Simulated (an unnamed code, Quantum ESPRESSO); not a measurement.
# SmP: heat capacity C_V against temperature, fitted and tested on a withheld row

System: SmP, 1 Sm and 1 P in the cell, space group Fm-3m. Cell as run: a = 4.039, b = 4.039, c = 4.039 Å, angles 60.0, 60.0, 60.0°, 2 atoms.

Method: DFT PBEsol, scalar-relativistic, plane waves, PseudoDojo norm-conserving, 4f in core pseudopotentials (Quantum ESPRESSO 7.5). Settings shared by all rows: cutoff 42 Ry, 12×12×12 k-mesh, Marzari-Vanderbilt occupations, smearing width 0.02 Ry, 4×4×4 q-mesh, acoustic sum rule “crystal”, DOS mesh 14×14×14. The files freeze the 4f shell of Sm into the core, so its moment is left out. These are harmonic frequencies at zero temperature: anharmonic shifts and linewidths and thermal expansion are left out. Spin-orbit coupling is left out, which can matter for the heavy elements here. The 4f electrons are frozen in the core as for a trivalent ion, in files made for PBE, so their moments and any magnetic order are left out. The relaxation ran at 42 Ry, under the 50 Ry recommended for these files; the stress of so short a basis can leave the cell about one per cent too small. The cutoff lies under the value recommended for these files.

Harmonic thermodynamic functions per atom, summed over the density of states scaled to three modes an atom; melting is ignored.

Computed values, one withheld:

| temperature (K) | heat capacity C_V (J/mol-atom/K) |
| --- | --- |
| 0 | 0.00 |
| 50 | 6.25 |
| 100 | 14.38 |
| 200 | 21.14 |
| 300 | 23.11 |
| 400 | 23.88 |
| 500 | 24.26 |
| 600 | ? |
| 700 | 24.59 |
| 800 | 24.67 |
| 900 | 24.73 |
| 1000 | 24.77 |

Q: Choose a law, fit it, and give the withheld heat capacity C_V (temperature = 600 K).

**Law.** At high temperature the harmonic heat capacity approaches 3R as C_V = 3R (1 − Θ²/20T² + b/T⁴), a parabola in 1/T², with Θ the second-moment Debye temperature. Only rows above 0.85 × 3R are used. In symbols, C_V = c0 + c1 w + c2 w², w = 10⁴/T², with heat capacity C_V in J/mol-atom/K.

**Fit.** Least squares on 7 rows gives c0 = 24.9452, c1 = -17.6153 and c2 = 9.8545.

| temperature (K) | w | computed | fit | computed − fit |
| --- | --- | --- | --- | --- |
| 300 | 0.11111 | 23.11 | 23.110 | 0.000 |
| 400 | 0.0625 | 23.88 | 23.883 | -0.003 |
| 500 | 0.04 | 24.26 | 24.256 | 0.004 |
| 700 | 0.020408 | 24.59 | 24.590 | 0.000 |
| 800 | 0.015625 | 24.67 | 24.672 | -0.002 |
| 900 | 0.012346 | 24.73 | 24.729 | 0.001 |
| 1000 | 0.01 | 24.77 | 24.770 | 0.000 |

The intercept, 24.95, stands against 3R = 24.94 J/(mol K). From the linear term, Θ = √(−20 × 10⁴ c1 / c0) = 376 K.

**Prediction.** At temperature = 600 K, w = 0.027778, so the law predicts 24.463 J/mol-atom/K. The computed value is 24.46 J/mol-atom/K, within one unit of its last digit of the prediction. The row lies between fitted rows, so this is an interpolation. The miss is of the size of the rounding of the printed values.

Measured cost of this study's runs, whether or not they are used above (PBEsol, SmP, 2 atoms, k-mesh 12×12×12, cutoff 42 Ry, q-mesh 4×4×4), on shared hosts:

| program | run | hardware | wall time |
| --- | --- | --- | --- |
| Quantum ESPRESSO's ph.x | phonons by linear response | 4 MPI ranks of Arm Neoverse V2 | 33 min |
| Quantum ESPRESSO's matdyn.x | phonon density of states, Eliashberg function | 1 thread of Arm Neoverse V2 | 10 s |

Each time is that of one step. Some steps read the files of earlier runs, which need not all be listed here.

[Hosts, paths, dates, database ids (printed as entryN), source tags and the programs' standing remarks are cut or masked in the printed files.]
